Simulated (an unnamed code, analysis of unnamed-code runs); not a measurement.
# A defect in a sheet: V_S in monolayer SnS

We look for the structure, spin, formation energy and gap states of neutral V_S in monolayer SnS. Model: a cell of 36 host atoms with 1 S taken out.

Program: the unnamed code. Level of theory: plane-wave PAW DFT, PBE; supercells relaxed in a periodic cell with vacuum, the primitive cell and the final single points with the Coulomb interaction cut along the normal. Results are calculated unless marked as measured.

### 1. The starting structure

The cell holds 35 atoms: 18 Sn and 17 S. Cell: a = 12.962 Å, b = 12.219 Å, c = 33.000 Å, α = 90.0°, β = 90.0°, γ = 90.0°. It derives from SnS (SnS monolayer (from Pnma)), repeated 3×3×1. Vacuum lies along c. Nearest the centre at fractional (0.472, 0.500, 0.462): Sn18 at 2.63 Å, Sn20 at 2.75 Å, Sn17 at 2.75 Å, Sn28 at 3.20 Å, Sn32 at 3.20 Å, S22 at 3.89 Å, S7 at 3.90 Å, S19 at 3.90 Å.

Coordinates:

```xyz
35
Lattice="12.9617 0.0000 0.0000 0.0000 12.2195 0.0000 0.0000 0.0000 33.0000" Properties=species:S:1:pos:R:3
Sn   -0.0578    0.0004   15.1441
Sn    2.1013    2.0345   17.8540
S     3.9538    0.0015   17.7666
S     1.7948    2.0394   15.2381
Sn   -0.0551    4.0714   15.1443
Sn    2.1014    6.1066   17.8584
S     3.9539    4.0736   17.7665
S     1.7895    6.1076   15.2430
Sn   -0.0598    8.1463   15.1478
Sn    2.1016   10.1830   17.8578
S     3.9483    8.1458   17.7697
S     1.7931   10.1852   15.2410
Sn    4.2622   -0.0026   15.1504
Sn    6.4225    2.0354   17.8559
S     8.2699   -0.0014   17.7574
S     6.1110    2.0382   15.2403
Sn    4.2625    4.0747   15.1506
Sn    6.4241    6.1103   17.8566
S     8.2738    4.0736   17.7651
Sn    4.2593    8.1466   15.1543
Sn    6.4258   10.1800   17.8556
S     8.2752    8.1468   17.7588
S     6.1096   10.1806   15.2411
Sn    8.5809   -0.0006   15.1416
Sn   10.7379    2.0375   17.8470
S    12.5903    0.0023   17.7580
S    10.4251    2.0349   15.2317
Sn    8.5753    4.0740   15.1487
Sn   10.7416    6.1107   17.8515
S    12.5860    4.0725   17.7590
S    10.4321    6.1113   15.2355
Sn    8.5872    8.1445   15.1420
Sn   10.7425   10.1850   17.8468
S    12.5951    8.1476   17.7622
S    10.4371   10.1820   15.2311
```

The cell's shortest repeat is 12.2 Å. The defect is built on the structure that the defect-free cell relaxes to from random displacements, which lies below the symmetric one at these k-points.

### 2. The perfect sheet

One layer is cut from the bulk crystal and relaxed, atoms and in-plane cell, with the Coulomb interaction cut along the normal so that the layer doesn't feel its images.

cell/input.yaml

```yaml
crystal:
  lattice:
    - [4.334, 0.0, 0.0]
    - [0.0, 3.987, 0.0]
    - [0.0, 0.0, 26.92544]
  atoms:
    - { symbol: Sn, position: [0.0, 0.0, 0.4456752] }
    - { symbol: Sn, position: [0.5, 0.5, 0.5543248] }
    - { symbol: S, position: [0.9009, 0.0, 0.5419291] }
    - { symbol: S, position: [0.4009, 0.5, 0.4580709] }
  periodic: [true, true, false]
basis:
  ecutwfc: 420
  xc_grid: 2
hamiltonian:
  xc: pbe
kpoints:
  mp_grid: { grid: [8, 8, 1] }
scf:
  occupations: { method: fermi_dirac, width: 0.02 }
  max_iter: 80
relax:
  f_tol: 0.005
  max_steps: 60
  cell: {}
output:
  forces: true
checkpoint:
  write: "../cell.run"
  compress: false
  write_wavefunctions: false
  write_every: 100000
```

Run with:

```
dft run input.yaml --threads 4 --pin off --max-ram 15073MiB --backend cpu --events-out ev --progress --plain --runs-dir out
```

Numbers of over 12 decimals in the logs are rounded to 6 here.

What it wrote:

```text
[... repeated set-up lines and file paths are left out, and long positions are rounded to six places ...]
Warning: crystal.periodic: the lattice vector that does not repeat stood 0.000° off the slab's normal, 26.925 Å along it as the deck builds it. [...]
crystal.periodic: the lattice vector that does not repeat stood 0.000° off the slab's normal, 26.925 Å along it as the deck builds it. [...]
Engine: dft, aarch64-unknown-linux-gnu
Pseudopotentials: kind: paw
Pseudopotential: Sn, paw, valence charge 14, recommended cutoff 420 eV (normal), Sn.paw
Pseudopotential: S, paw, valence charge 6, recommended cutoff 420 eV (normal), S.paw
Functional definition: PBE
  parameter kappa = 0.804
  parameter beta = 0.066725
  exchange = pbe_x(kappa = kappa, mu = beta*pi^2/3)
  correlation = pbe_c(beta = beta)
Crystal: 4 atoms, lattice volume = 512.357 Å³
Basis set: ecut = 420 eV, 10029 PW (Γ), exchange–correlation on 60×54×400 points (8 copies of the dense FFT grid, shifted against one another)
Bands: 24, of which v1, the nominal top of the filled ones, is band 20 counted from 1 (19 counted from 0)
Symmetry: 4 space group operations
Space group: Pmn21 (ITA 31), of the structure as read, at distance tolerance 8.0e-5 Å
k-points: 25 of 64 (time reversal used)
Non-local potential: Sn, projectors of the file, l = 0: 2, l = 1: 2, l = 2: 2, l = 3: 2
Non-local potential: S, projectors of the file, l = 0: 2, l = 1: 2, l = 2: 2
PAW form: soft (Blöchl's): semilocal exchange-correlation on the pseudo side does not see the compensation charge
PAW one-centre angular grid: Sn, 590 points (default); XC on 64 Gauss nodes
PAW one-centre angular grid: S, 110 points (default); XC on 64 Gauss nodes
Initial density: superposition of atomic densities (neutral atoms: chi_scale 0, normalization atom), corrected by the library's trained network
Initial wavefunctions: pseudopotential atomic-orbital guess
Functional: x = pbe(κ = 0.804, μ = 0.219515), c = pbe(β = 0.066725)
SCF iter   1: F=—  HF=-13854.175469 eV  |F-HF|=—  |Δ(HF+E_count)|=         —  Δρ=9.58e-4  dr2=1.02e-2  ethr=1.77e-3  ⟨swp⟩=12.8  Hψ=4358  notcnv=0
preconditioner: auto → Resta (q_TF=auto, 1.784 Å⁻¹)  ε∞=1.4  [insulator: Δε(μ)=1.525 eV  Ē_g=16.037 eV  σ=0.020 eV  W_gap=1.00  n_scr=48 (ndim 8)  ℏωp=10.4 eV  f_vac=0.757  D(μ)=0.00/eV (n_scr^D=0)  ε∞_Penn≈1.4  vacuum switching on, ρ_ref=1.9e-2 e/Å³]
SCF iter   2: F=—  HF=-13854.173384 eV  |F-HF|=—  |Δ(HF+E_count)|=   2.08e-3  Δρ=5.07e-4  dr2=3.21e-3  ethr=2.54e-5  ⟨swp⟩=4.2  Hψ=1738  notcnv=0
SCF iter   3: F=—  HF=-13854.172853 eV  |F-HF|=—  |Δ(HF+E_count)|=   5.31e-4  Δρ=2.35e-4  dr2=3.09e-4  ethr=8.04e-6  ⟨swp⟩=3.5  Hψ=1384  notcnv=0
[...]
relax step   5: F+E_penalty+E_count = -13854.19574635 eV  Δ(F+E_penalty+E_count) = -2.330e-4 eV  max|allowed force component| = 4.793e-3 eV/Å  Δτ_max = 0.0050 Å  P = -0.021 N/m  Ω = 525.084 Å³  energy of the carried Pulay correction = -4.442e-4 eV  fix = [c, alpha, beta]  reactions: c +0.000 N/m  (6 SCF iters, dr2 threshold 7.02e-9 eV, accepted)
[...]
relax step   8: F+E_penalty+E_count = -13854.19686837 eV  Δ(F+E_penalty+E_count) = -3.468e-4 eV  max|allowed force component| = 5.174e-4 eV/Å  Δτ_max = 0.0000 Å  P = +0.005 N/m  Ω = 521.808 Å³  fix = [c, alpha, beta]  reactions: c +0.000 N/m  stress off target by 5.89e-3 N/m on what of the cell is left free  SCF on the basis re-selected at this cell (its energy is not comparable with the rows above)  (6 SCF iters)
basis re-selected at this cell: Δ(F+E_penalty+E_count) = -3.468e-4 eV, ΔP = -0.001 N/m vs the last step (what re-selecting the basis moved, of the pressure what is left beyond the Pulay correction that the steps carried, after the strain that the cell walked [...]
SCF converged after 6 iterations
Free energy (F): -13854.196868 eV
Harris-Foulkes:  -13854.196868 eV  (|F-HF|=2.15e-10)
Internal energy: -13854.196868 eV  (E = F + TS)
E sigma→0 (E₀):  -13854.196868 eV
Fermi energy:    -3.880483 eV
--- Per-component energies (eV) ---
  E_band       = -703.383656
  E_kinetic    = 582.045217
  E_local      = -49668.411538  (includes V_loc(G=0)·N_el)
  E_nonlocal   = -8.481146
  E_hartree    = 24734.050015
  E_xc         = -959.476866
  E_vxc        = -366.156986  (∫ρ·V_xc dr)
  E_paw        = -9467.130108  (= ΣΔE_a)
  E_vpaw       = -710.479360  (= ΣTr[D̂ρ^β])
  E_aug_tail   = 0.000002  (compensation charges beyond the density's cutoff)
  E_ewald      = 20933.207555
  E_smearing   = -0.000000  (= −TS)
  E_closure    = 0.000000  (closes the sum)
  Σ components = -13854.196868   (vs F -13854.196868, Δ=0.00e0)
--- Forces (eV/Å), atoms counted from 1 ---
  atom   1  Sn     0.00009632    -0.00000000    -0.00014454
  atom   2  Sn     0.00009632    -0.00000000     0.00014454
  atom   3  S     -0.00009655     0.00000000    -0.00051741
  atom   4  S     -0.00009655     0.00000000     0.00051741
  max |Σ_I F_I| component: 4.58e-7 eV/Å
--- 2D stress c σ (N/m, compression-positive) ---
        0.003293      -0.000000       0.000000
       -0.000000       0.005888      -0.000000
        0.000000      -0.000000       0.000000
  P = ½ c Tr σ = 0.0046 N/m
--- Relaxed structure (7 steps of the walk, 7 accepted, 1 SCFs on fresh bases) ---
  F+E_penalty+E_count = -13854.19686837 eV   max|allowed force component| = 5.174e-4 eV/Å   (the final SCF, on the basis selected at the relaxed cell)
  cell:  # Å, volume = 521.8081 Å³
    - [4.320577, 0, 0]
    - [0, 4.073160, 0]
    - [0, 0, 29.650876571648]
  atoms:
    - { symbol: Sn, position: [-0.008371, 4.738406663314417e-19, 0.405858] }
    - { symbol: Sn, position: [0.491629, 0.500000, 0.502225] }
    - { symbol: S, position: [0.909271, 1.4034153373382222e-19, 0.492456] }
    - { symbol: S, position: [0.409271, 0.500000, 0.415626] }
```

Wall time 39 s (4 threads of Arm Neoverse V2, shared host); peak memory 0.83 GiB.

The in-plane vectors went from 4.334 and 3.987 Å, as in the bulk, to 4.321 and 4.073 Å; the layer is 2.86 Å thick between its outer atoms.

### 3. Does the sheet stay flat and symmetric?

The defect-free supercell is relaxed from atoms displaced by 0.08 Å at random. A buckling or a charge-density wave of the sheet itself would otherwise be counted to the defect.

pristine.relax/input.yaml

```yaml
crystal:
  lattice:
    - [12.9617323981, 0.0, 0.0]
    - [0.0, 12.2194792906, 0.0]
    - [0.0, 0.0, 15.0]
  atoms:
    - { symbol: Sn, position: [-0.0027903734, 0.0, 0.4047542472] }
    - { symbol: Sn, position: [0.1638762933, 0.1666666667, 0.5952457528] }
    - { symbol: S, position: [0.3030903734, 0.0, 0.5759359516] }
    - { symbol: S, position: [0.1364237067, 0.1666666667, 0.4240640484] }
[... 26 atom lines left out ...]
    - { symbol: S, position: [0.9697570401, 0.3333333333, 0.5759359516] }
    - { symbol: S, position: [0.8030903734, 0.5, 0.4240640484] }
    - { symbol: Sn, position: [0.6638762933, 0.6666666667, 0.4047542472] }
    - { symbol: Sn, position: [0.8305429599, 0.8333333333, 0.5952457528] }
    - { symbol: S, position: [0.9697570401, 0.6666666667, 0.5759359516] }
    - { symbol: S, position: [0.8030903734, 0.8333333333, 0.4240640484] }
basis:
  ecutwfc: 420
  xc_grid: 2
hamiltonian:
  xc: pbe
kpoints:
  mp_grid: { grid: [1, 1, 1] }
scf:
  occupations: { method: fermi_dirac, width: 0.01 }
  max_iter: 80
output:
  forces: true
relax:
  f_tol: 0.015
  max_steps: 100
  random_displacement: { amplitude: 0.08, seed: 5115 }
```

What it wrote:

```text
[...]
Crystal: 36 atoms, lattice volume = 2375.784 Å³
Basis set: ecut = 420 eV, 46401 PW (Γ), exchange–correlation on 180×180×216 points (8 copies of the dense FFT grid, shifted against one another)
Bands: 216, of which v1, the nominal top of the filled ones, is band 180 counted from 1 (179 counted from 0)
Symmetry: 1 space group operations
k-points: 1
[...]
SCF iter   1: F=—  HF=-124687.216629 eV  |F-HF|=—  |Δ(HF+E_count)|=         —  Δρ=1.40e-3  dr2=9.66e-2  ethr=1.77e-3  ⟨swp⟩=6.0  Hψ=824  notcnv=0  defer=18
[...]
SCF iter   8: F=-124687.193261 eV  HF=-124687.193261 eV  |F-HF|=8.91e-8  |Δ(HF+E_count)|=   2.32e-7  Δρ=4.06e-6  dr2=6.22e-7  ethr=1.56e-9  ⟨swp⟩=4.0  Hψ=632  notcnv=0
SCF 1 converged in 8 iterations: F = -124687.193261 eV  dr2 = 6.22e-7
[...]
- { symbol: Sn, position: [0.162982, 0.500614, 0.591100] }
    - { symbol: S, position: [0.305902, 0.334241, 0.584973] }
    - { symbol: S, position: [0.138914, 0.500696, 0.416734] }
    - { symbol: Sn, position: [-0.003754, 0.667537, 0.410389] }
    - { symbol: Sn, position: [0.162992, 0.834210, 0.591056] }
    - { symbol: S, position: [0.305468, 0.667494, 0.585181] }
    - { symbol: S, position: [0.139198, 0.834395, 0.416606] }
    - { symbol: Sn, position: [0.329687, 0.000658, 0.410560] }
    - { symbol: Sn, position: [0.496354, 0.167443, 0.590931] }
    - { symbol: S, position: [0.638879, 0.000758, 0.584364] }
    - { symbol: S, position: [0.472319, 0.167666, 0.416557] }
[...]
- { symbol: Sn, position: [0.662446, 0.334269, 0.410450] }
    - { symbol: Sn, position: [0.829570, 0.500950, 0.590639] }
    - { symbol: S, position: [0.971866, 0.334146, 0.584473] }
    - { symbol: S, position: [0.805699, 0.500999, 0.416237] }
    - { symbol: Sn, position: [0.663359, 0.667384, 0.410002] }
    - { symbol: Sn, position: [0.829639, 0.834375, 0.590322] }
    - { symbol: S, position: [0.972573, 0.667640, 0.584687] }
    - { symbol: S, position: [0.806079, 0.834126, 0.415944] }
[key lines of the parts left out:]
SCF converged after 3 iterations
Free energy (F): -124688.115829 eV
Fermi energy:    0.813496 eV
```

Elapsed: 36 s, on 4 threads; peak memory 1.9 GiB; 2.3 min of CPU time.

At the zone centre alone the symmetric supercell lies within 2 meV an atom of the primitive cell's dense mesh.

It ends 0.287 eV below the symmetric cell, with the primitive period kept: the supercell's coarser k-points move the atoms, and the defect is built on these positions.

### 4. Band edges against the vacuum level

With the interaction cut along the normal, the potential far from the sheet is the zero of energy, so band edges and defect states of different cells share one scale, as long as a cell has no dipole along the normal.

The cell differs from the one that the last finished run ended in (c 15.000 → 33.000 Å).

host/input.yaml

```yaml
crystal:
  lattice:
    - [12.9617323981, 0.0, 0.0]
    - [0.0, 12.2194792906, 0.0]
    - [0.0, 0.0, 33.0]
  atoms:
    - { symbol: Sn, position: [-0.0044564665, 3.29465e-05, 0.4589133406] }
    - { symbol: Sn, position: [0.162112375, 0.1664981808, 0.5410302668] }
    - { symbol: S, position: [0.3050383556, 0.0001199355, 0.5383820151] }
    - { symbol: S, position: [0.1384723437, 0.1668934858, 0.4617598034] }
    - { symbol: Sn, position: [-0.0042527879, 0.3331886152, 0.4589167594] }
[... 25 atom lines left out ...]
    - { symbol: S, position: [0.9710097061, 0.3332760379, 0.5381528291] }
    - { symbol: S, position: [0.804842157, 0.5001296187, 0.4616820658] }
    - { symbol: Sn, position: [0.6625027259, 0.6665143744, 0.4588477937] }
    - { symbol: Sn, position: [0.8287824573, 0.8335057777, 0.5408113572] }
    - { symbol: S, position: [0.9717160492, 0.6667702545, 0.5382499529] }
    - { symbol: S, position: [0.8052227587, 0.833255951, 0.461548879] }
  periodic: [true, true, false]
basis:
  ecutwfc: 420
  xc_grid: 2
hamiltonian:
  xc: pbe
kpoints:
  mp_grid: { grid: [1, 1, 1] }
scf:
  occupations: { method: fixed }
  max_iter: 80
output:
  forces: true
  eigenvalues: true
  write_potential: true
  volumetric_format: npy
```

What it wrote:

```text
[...]
Crystal: 36 atoms, lattice volume = 5226.725 Å³
Basis set: ecut = 420 eV, 102157 PW (Γ), exchange–correlation on 180×180×450 points (8 copies of the dense FFT grid, shifted against one another)
Bands: 216, of which v1, the nominal top of the filled ones, is band 180 counted from 1 (179 counted from 0)
Symmetry: 1 space group operations
[...]
k-points: 1
[...]
SCF iter   1: F=—  HF=-124688.139752 eV  |F-HF|=—  |Δ(HF+E_count)|=         —  Δρ=9.62e-4  dr2=9.08e-2  ethr=1.77e-3  ⟨swp⟩=8.0  Hψ=872  notcnv=0  defer=32
[...]
SCF iter   9: F=-124688.115845 eV  HF=-124688.115845 eV  |F-HF|=3.00e-8  |Δ(HF+E_count)|=   1.52e-7  Δρ=6.32e-7  dr2=6.61e-8  ethr=2.78e-11  ⟨swp⟩=32.0  Hψ=2614  notcnv=0
SCF 1 converged in 9 iterations: F = -124688.115845 eV  dr2 = 6.61e-8
[...]
SCF converged after 9 iterations
Free energy (F): -124688.115845 eV
[...]
Internal energy: -124688.115845 eV  (E = F + TS)
E sigma→0 (E₀):  -124688.115845 eV
Fermi energy:    -4.725919 eV
[...]
--- Forces (eV/Å), atoms counted from 1 ---
  atom   1  Sn     0.00519022     0.00041347    -0.00290178
  atom   2  Sn     0.00606693     0.00466260     0.00153672
  atom   3  S     -0.00618113    -0.00038400    -0.00241253
  atom   4  S     -0.00418250    -0.00782045     0.00133885
  atom   5  Sn    -0.00621432     0.00513044     0.00043180
  atom   6  Sn    -0.00294660     0.00450019     0.00216414
  atom   7  S     -0.00325653    -0.00477502    -0.00005313
  atom   8  S      0.00253838     0.00009337    -0.00526680
[...]
atom  33  Sn    -0.00750345     0.00299443     0.00106081
  atom  34  Sn     0.00462339    -0.00715093     0.00674053
  atom  35  S     -0.00898749     0.00210130     0.00323760
  atom  36  S     -0.00732151     0.00747511     0.00080179
  max |Σ_I F_I| component: 1.08e-4 eV/Å
--- Band table (eV) ---
[...]
° read free of the cell's end (the report's vacuum.weakly_bound_levels)
```

It took 36 s on 4 threads; peak memory 3.9 GiB; 2.3 min of CPU time.

No search for the edges ended, so they are those of this mesh alone, and the true gap can be smaller. The valence top lies 4.73 eV and the conduction bottom 2.93 eV below the vacuum level: a gap of 1.79 eV.

[end of part 1 of 3]

[Logs are printed without paths, hosts, clocks, repeated set-up lines and the standing remarks that a program may print on its own settings, such as how far it seeks lower states.]

[Hosts, paths, dates, database ids (printed as entryN), source tags and the programs' standing remarks are cut or masked in the printed files.]

[Maps of the electrostatic potential energy from the unnamed code leave out the sawtooth potential of an applied field or a dipole correction, so their vacuum need not be flat.]
